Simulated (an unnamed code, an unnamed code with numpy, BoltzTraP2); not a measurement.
# TiO2 (Rutile): Seebeck coefficient, 900 K against p-type doping, fitted and tested on a withheld row

System: TiO2 (Rutile), 2 Ti and 4 O in the cell, space group P4_2/mnm. Cell as run: a = 4.592, b = 4.592, c = 2.957 Å, angles 90.0, 90.0, 90.0°, 6 atoms. From the study “TiO2 (Rutile): band edges, effective masses and transport”.

Method: DFT PBEsol, scalar-relativistic, plane waves, PAW (unnamed code). Settings shared by all rows: cutoff 420 eV, Gaussian occupations. Semilocal functionals usually give gaps that are too small, and light masses that are too light along with them. The cell is held at the given size, where this functional leaves a pressure of -1.8 GPa; gaps, masses and elastic constants belong to that cell.

Boltzmann transport in rigid bands with a constant relaxation time, without phonon drag. Mean of the diagonal.

Results; the value marked ? is withheld:

```tsv
p-type doping (cm⁻³)	Seebeck coefficient, 900 K (μV/K)
1.000e17	920.9
1.000e18	734.5
3.000e18	640.0
1.000e19	536.4
3.000e19	?
1.000e20	339.4
3.000e20	248.0
1.000e21	156.4
```

Q: What Seebeck coefficient, 900 K should the row at p-type doping = 3.000e19 cm⁻³ hold? Fit a suitable law to the other rows.

**Law.** For a non-degenerate semiconductor the Seebeck coefficient moves by (k/e) ln 10 = 198 μV/K for each decade of carriers, a straight line in log10 n. Only rows with |S| over 200 μV/K (a picked bound, near the onset of degeneracy) and past any maximum of |S| are used. In symbols, S = c0 + c1 log10 n, with Seebeck coefficient, 900 K in μV/K.

**Fit.** Least squares on 6 rows: the means are 18.8257 for log10 n and 569.867 for the value; the sums about the means are Sxx = 8.27271 and Sxy = -1609.24. So c1 = Sxy/Sxx = -194.524 and c0 = 569.867 − c1 × 18.8257 = 4231.92.

```tsv
p-type doping (cm⁻³)	log10 n	computed	fit	computed − fit
1.000e17	17	920.9	925.01	-4.11
1.000e18	18	734.5	730.49	4.01
3.000e18	18.477	640.0	637.70	2.30
1.000e19	19	536.4	535.96	0.44
1.000e20	20	339.4	341.44	-2.04
3.000e20	20.477	248.0	248.65	-0.65
```

The slope is -195 μV/K a decade, 98 % of the non-degenerate 198.

**Prediction.** At p-type doping = 3.000e19 cm⁻³, log10 n = 19.477, so the law predicts 443.18 μV/K. The computed value is 442.0 μV/K, 1.18 below the prediction (0.3 % of it). The row lies between fitted rows, so this is an interpolation. The miss is smaller than the rms residual of the fit, 2.68.

Wall times in the study that this comes from, which may hold more runs than are used here (unnamed code, PBEsol, TiO2, 6 atoms, cutoff 420 eV), all on 4 threads of Arm Neoverse V2, shared host:

| run | k-mesh | dense mesh | wall time |
| --- | --- | --- | --- |
| SCF | 4×4×6 | – | 0.68 s |
| relaxation of atoms | 6×6×10 | – | 4.7 s |
| SCF, dense-mesh levels and bands, from a saved state | 6×6×10 | 12×12×16 | 5.2 s |
| SCF and states at listed k-points, from a saved state | 6×6×10 | – | 4.2 s |

[Launcher and loader lines and one remark on files are left out of these logs.]

[Logs are printed without paths, hosts, clocks, repeated set-up lines and the standing remarks that a program may print on its own settings, such as how far it seeks lower states.]

[Hosts, paths, dates, database ids (printed as entryN), source tags and the programs' standing remarks are cut or masked in the printed files.]
